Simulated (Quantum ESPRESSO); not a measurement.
**MnFeAs: magnetism against volume**

How does volume change the magnetic state of MnFeAs?

Calculated with Quantum ESPRESSO 7.5; PBE; plane waves with GBRV 1.5 PBE potentials, no spin-orbit coupling.

## 1. The structure

The structure is tetragonal, space group P4/nmm (No. 129). The conventional cell has a = 3.743 Å, b = 3.743 Å, c = 5.995 Å, α = 90.00°, β = 90.00°, γ = 90.00°. Mn has 5 As at 2.50 to 2.68 Å and 4 Fe at 2.72 Å nearest. Nearest to Fe lie 4 As at 2.41 Å and 4 Fe at 2.65 Å and 4 Mn at 2.72 Å. As has 4 Fe at 2.41 Å and 5 Mn at 2.50 to 2.68 Å nearest. Farther neighbours are not listed.

The cell comes from the Crystallography Open Database.

## 2. Volume 0.92, ferro ++++

All lengths scale alike; the factor is that of the volume. Atoms keep their fractional places. Seeded atoms are those given a starting moment.

Input file pw.in:

```
&CONTROL
  calculation = 'scf'
  prefix = 'pwscf'
  outdir = './tmp'
  pseudo_dir = './pseudo'
  disk_io = 'nowf'
  tprnfor = .true.
  tstress = .true.
/
&SYSTEM
  ibrav = 0
  nat = 6
  ntyp = 3
  ecutwfc = 40
  ecutrho = 280
  nbnd = 53
  occupations = 'smearing'
  smearing = 'fd'
  degauss = 0.00367493
  nspin = 2
  starting_magnetization(1) = 0.2333
  starting_magnetization(2) = 0.175
  starting_magnetization(3) = 0
/
&ELECTRONS
  conv_thr = 1.2d-08
  electron_maxstep = 150
  mixing_beta = 0.3
/
ATOMIC_SPECIES
Mn     54.9380 mn_pbe_v1.5.uspp.F.UPF
Fe     55.8450 fe_pbe_v1.5.uspp.F.UPF
As     74.9216 as_pbe_v1.uspp.F.UPF
CELL_PARAMETERS bohr
   6.8791751471    0.0000000000    0.0000000000
   0.0000000000    6.8791751471    0.0000000000
   0.0000000000    0.0000000000   11.0178180700
ATOMIC_POSITIONS crystal
Mn      0.0000000000    0.5000000000    0.3293000000
Mn      0.5000000000    0.0000000000    0.6707000000
Fe      0.0000000000    0.0000000000    0.0000000000
Fe      0.5000000000    0.5000000000    0.0000000000
As      0.0000000000    0.5000000000    0.7460000000
As      0.5000000000    0.0000000000    0.2540000000
K_POINTS automatic
8 8 8 0 0 0
```

Command:

```console
OMP_NUM_THREADS=1 mpirun -n 2 pw.x -nk 2 -in pw.in > pw.out
```

Output:

```text
Program PWSCF v.7.5 starts

     Message from routine setup:
     using ibrav=0 with symmetry is DISCOURAGED, use correct ibrav instead

     K-points division:     npool     =       2
     Subspace diagonalization in iterative solution of the eigenvalue problem:

     bravais-lattice index     =            0
     lattice parameter (alat)  =       6.8792  a.u.
     unit-cell volume          =     521.3968 (a.u.)^3
     number of atoms/cell      =            6
     number of atomic types    =            3
     number of electrons       =        72.00
     number of Kohn-Sham states=           53
     kinetic-energy cutoff     =      40.0000  Ry
     charge density cutoff     =     280.0000  Ry
     scf convergence threshold =      1.2E-08
     mixing beta               =       0.3000
     number of iterations used =            8  plain     mixing
     Exchange-correlation= SLA  PW   PBE  PBE
                           (   1   4   3   4   0   0   0)

     celldm(1)=   6.879175  celldm(2)=   0.000000  celldm(3)=   0.000000
     celldm(4)=   0.000000  celldm(5)=   0.000000  celldm(6)=   0.000000

     crystal axes: (cart. coord. in units of alat)
               a(1) = (   1.000000   0.000000   0.000000 )
               a(2) = (   0.000000   1.000000   0.000000 )
               a(3) = (   0.000000   0.000000   1.601619 )

     reciprocal axes: (cart. coord. in units 2 pi/alat)
               b(1) = (  1.000000  0.000000  0.000000 )
               b(2) = (  0.000000  1.000000  0.000000 )
               b(3) = (  0.000000  0.000000  0.624368 )

     PseudoPot. # 1 for Mn read from file:
     mn_pbe_v1.5.uspp.F.UPF
     Pseudo is Ultrasoft + core correction, Zval = 15.0

     PseudoPot. # 2 for Fe read from file:
     fe_pbe_v1.5.uspp.F.UPF
     Pseudo is Ultrasoft + core correction, Zval = 16.0

     PseudoPot. # 3 for As read from file:
     as_pbe_v1.uspp.F.UPF
     Pseudo is Ultrasoft + core correction, Zval =  5.0

     atomic species   valence    mass     pseudopotential
     Mn               15.00    54.93800     Mn( 1.00)
     Fe               16.00    55.84500     Fe( 1.00)
     As                5.00    74.92160     As( 1.00)

     Starting magnetic structure
     atomic species   magnetization
     Mn              0.233
     Fe              0.175
     As              0.000

     16 Sym. Ops., with inversion, found ( 8 have fractional translation)

   Cartesian axes

     site n.     atom                  positions (alat units)
         1        Mn     tau(   1) = (   0.0000000   0.5000000   0.5274132  )
         2        Mn     tau(   2) = (   0.5000000   0.0000000   1.0742059  )
         3        Fe     tau(   3) = (   0.0000000   0.0000000   0.0000000  )
         4        Fe     tau(   4) = (   0.5000000   0.5000000   0.0000000  )
         5        As     tau(   5) = (   0.0000000   0.5000000   1.1948078  )
         6        As     tau(   6) = (   0.5000000   0.0000000   0.4068112  )

     number of k points=    75  Fermi-Dirac smearing, width (Ry)=  0.0037
                       cart. coord. in units 2pi/alat
        k(    1) = (   0.0000000   0.0000000   0.0000000), wk =   0.0019531
        k(    2) = (   0.0000000   0.0000000   0.0780460), wk =   0.0039062
        k(    3) = (   0.0000000   0.0000000   0.1560920), wk =   0.0039062
        k(    4) = (   0.0000000   0.0000000   0.2341381), wk =   0.0039062
        k(    5) = (   0.0000000   0.0000000  -0.3121841), wk =   0.0019531
        [... 70 further k-points ...]

     Dense  grid:    41203 G-vectors     FFT dimensions: (  40,  40,  60)

     Smooth grid:    17773 G-vectors     FFT dimensions: (  30,  30,  45)

     Check: negative core charge=   -0.000035
     Generating pointlists ...
     new r_m :   0.2753 (alat units)  1.8938 (a.u.) for type    1
     new r_m :   0.2659 (alat units)  1.8291 (a.u.) for type    2
     new r_m :   0.2659 (alat units)  1.8291 (a.u.) for type    3

     Initial potential from superposition of free atoms

     starting charge      68.9993, renormalised to      72.0000
     Starting wfcs are   60 randomized atomic wfcs

     Self-consistent Calculation

     iteration #  1     ecut=    40.00 Ry     beta= 0.30
     Davidson diagonalization with overlap
     ethr =  1.00E-02,  avg # of iterations =  3.2

     total energy              =    -990.69664035 Ry
     estimated scf accuracy    <      33.68438774 Ry

     total magnetization       =     2.63 Bohr mag/cell
     absolute magnetization    =     2.82 Bohr mag/cell

     iteration #  2     ecut=    40.00 Ry     beta= 0.30
     Davidson diagonalization with overlap
     ethr =  1.00E-02,  avg # of iterations =  3.2

     total energy              =    -998.78649076 Ry
     estimated scf accuracy    <     155.52660598 Ry

     total magnetization       =     0.52 Bohr mag/cell
     absolute magnetization    =     0.66 Bohr mag/cell

     [... further iterations left out ...]

     iteration # 18     ecut=    40.00 Ry     beta= 0.30
     Davidson diagonalization with overlap
     ethr =  5.15E-09,  avg # of iterations =  1.2

     total energy              =   -1003.69781238 Ry
     estimated scf accuracy    <       0.00000005 Ry

     total magnetization       =     7.99 Bohr mag/cell
     absolute magnetization    =     8.60 Bohr mag/cell

     iteration # 19     ecut=    40.00 Ry     beta= 0.30
     Davidson diagonalization with overlap
     ethr =  6.80E-11,  avg # of iterations =  4.3

     Magnetic moment per site  (integrated on atomic sphere of radius R)
     atom   1 (R=0.275)  charge= 13.1401  magn=  2.9891
     atom   2 (R=0.275)  charge= 13.1401  magn=  2.9891
     atom   3 (R=0.266)  charge= 14.3066  magn=  0.9643
     atom   4 (R=0.266)  charge= 14.3066  magn=  0.9643
     atom   5 (R=0.266)  charge=  2.5395  magn= -0.0641
     atom   6 (R=0.266)  charge=  2.5395  magn= -0.0641

     End of self-consistent calculation

     Number of k-points >= 100: set verbosity='high' to print the bands.

     the Fermi energy is    15.8884 ev

!    total energy              =   -1003.69781243 Ry
     estimated scf accuracy    <          7.5E-09 Ry
     smearing contrib. (-TS)   =      -0.00272083 Ry
     internal energy E=F+TS    =   -1003.69509160 Ry

     The total energy is F=E-TS. E is the sum of the following terms:
     one-electron contribution =    -554.10344524 Ry
     hartree contribution      =     316.45374871 Ry
     xc contribution           =    -175.49099874 Ry
     ewald contribution        =    -590.55439633 Ry

     total magnetization       =     7.99 Bohr mag/cell
     absolute magnetization    =     8.60 Bohr mag/cell

     convergence has been achieved in  19 iterations

     Forces acting on atoms (cartesian axes, Ry/au):

     atom    1 type  1   force =     0.00000000    0.00000000   -0.00257958
     atom    2 type  1   force =     0.00000000    0.00000000    0.00257958
     atom    3 type  2   force =     0.00000000    0.00000000    0.00000000
     atom    4 type  2   force =     0.00000000    0.00000000    0.00000000
     atom    5 type  3   force =     0.00000000    0.00000000   -0.01278459
     atom    6 type  3   force =     0.00000000    0.00000000    0.01278459

     Total force =     0.018445     Total SCF correction =     0.000094

     Computing stress (Cartesian axis) and pressure

          total   stress  (Ry/bohr**3)                   (kbar)     P=       82.54
   0.00048211   0.00000000   0.00000000           70.92        0.00        0.00
   0.00000000   0.00048211   0.00000000            0.00       70.92        0.00
   0.00000000   0.00000000   0.00071916            0.00        0.00      105.79

=------------------------------------------------------------------------------=
   JOB DONE.
=------------------------------------------------------------------------------=
```

The job ended after 2.4 min (2 MPI ranks of Intel Xeon 6975P-C (Granite Rapids), shared host; peak memory 0.57 GiB).

Spin moment in the atom's sphere by atom:

```tsv
atom	spin moment in the atom's sphere (μB)
Mn1	2.99
Mn2	2.99
Fe3	0.96
Fe4	0.96
As5	-0.06
As6	-0.06
```

Numbers from this step:

| Property | Result |
| --- | --- |
| smearing term TS | 0.03702 eV |
| pressure | 8.255 GPa |
| magnetization | 7.995 μB |
| absolute magnetization | 8.604 μB |
| final state | ferromagnetic |

## 3. Volume 0.92, antiferro +-+-

Input file pw.in:

```
&CONTROL
  calculation = 'scf'
  prefix = 'pwscf'
  outdir = './tmp'
  pseudo_dir = './pseudo'
  disk_io = 'nowf'
  tprnfor = .true.
  tstress = .true.
/
&SYSTEM
  ibrav = 0
  nat = 6
  ntyp = 5
  ecutwfc = 40
  ecutrho = 280
  nbnd = 47
  occupations = 'smearing'
  smearing = 'fd'
  degauss = 0.00367493
  nspin = 2
  starting_magnetization(1) = 0.2333
  starting_magnetization(2) = -0.2333
  starting_magnetization(3) = 0.175
  starting_magnetization(4) = -0.175
  starting_magnetization(5) = 0
/
&ELECTRONS
  conv_thr = 1.2d-08
  electron_maxstep = 150
  mixing_beta = 0.3
/
ATOMIC_SPECIES
Mn1    54.9380 mn_pbe_v1.5.uspp.F.UPF
Mn2    54.9380 mn_pbe_v1.5.uspp.F.UPF
Fe1    55.8450 fe_pbe_v1.5.uspp.F.UPF
Fe2    55.8450 fe_pbe_v1.5.uspp.F.UPF
As     74.9216 as_pbe_v1.uspp.F.UPF
CELL_PARAMETERS bohr
   6.8791751471    0.0000000000    0.0000000000
   0.0000000000    6.8791751471    0.0000000000
   0.0000000000    0.0000000000   11.0178180700
ATOMIC_POSITIONS crystal
Mn1     0.0000000000    0.5000000000    0.3293000000
Mn2     0.5000000000    0.0000000000    0.6707000000
Fe1     0.0000000000    0.0000000000    0.0000000000
Fe2     0.5000000000    0.5000000000    0.0000000000
As      0.0000000000    0.5000000000    0.7460000000
As      0.5000000000    0.0000000000    0.2540000000
K_POINTS automatic
8 8 8 0 0 0
```

Output:

```text
     [... lines left out ...]
Program PWSCF v.7.5 starts
     [... lines left out ...]
     number of atoms/cell      =            6
     [... lines left out ...]
     number of electrons       =        72.00
     number of Kohn-Sham states=           47
     kinetic-energy cutoff     =      40.0000  Ry
     charge density cutoff     =     280.0000  Ry
     scf convergence threshold =      1.2E-08
     [... lines left out ...]
      4 Sym. Ops. (no inversion) found
     [... lines left out ...]
     number of k points=   125  Fermi-Dirac smearing, width (Ry)=  0.0037
     [... lines left out ...]
     iteration # 34     ecut=    40.00 Ry     beta= 0.30
     [... lines left out ...]
     Magnetic moment per site  (integrated on atomic sphere of radius R)
     atom   1 (R=0.275)  charge= 13.1218  magn=  2.9699
     atom   2 (R=0.275)  charge= 13.1218  magn= -2.9699
     atom   3 (R=0.266)  charge= 14.3109  magn=  0.0023
     atom   4 (R=0.266)  charge= 14.3109  magn= -0.0019
     atom   5 (R=0.266)  charge=  2.5441  magn= -0.0046
     atom   6 (R=0.266)  charge=  2.5441  magn=  0.0046
     [... lines left out ...]
     the Fermi energy is    16.0293 ev
!    total energy              =   -1003.70010257 Ry
     estimated scf accuracy    <          8.4E-09 Ry
     smearing contrib. (-TS)   =      -0.00459868 Ry
     [... lines left out ...]
     total magnetization       =     0.00 Bohr mag/cell
     absolute magnetization    =     6.96 Bohr mag/cell
     convergence has been achieved in  34 iterations
     [... lines left out ...]
     Total force =     0.020486     Total SCF correction =     0.000257
     [... lines left out ...]
          total   stress  (Ry/bohr**3)                   (kbar)     P=       68.83
     [... lines left out ...]
```

Elapsed: 6.5 min, on 2 MPI ranks; peak memory 0.71 GiB; 13 min of CPU time.

Spin moment in the atom's sphere by atom:

```tsv
atom	spin moment in the atom's sphere (μB)
Mn1	2.97
Mn2	-2.97
Fe3	0.00
Fe4	0.00
As5	0.00
As6	0.00
```

Numbers from this step:

```
smearing term TS       : 0.06257 eV
pressure               : 6.883 GPa
magnetization          : 0 μB
absolute magnetization : 6.955 μB
final state            : antiferromagnetic
```

The typed signs were not kept.

[end of part 1 of 2]

[Logs and program files are shortened in this print: banners, set-up blocks, solver, clock and traceback lines can be left out without a mark of their own.]

[Logs are printed without paths, hosts, clocks, repeated set-up lines and the standing remarks that a program may print on its own settings, such as how far it seeks lower states.]

[Hosts, paths, dates, database ids (printed as entryN), source tags and the programs' standing remarks are cut or masked in the printed files.]

[Where a cell is said to come from a database of computed structures, the database is the Materials Project.]
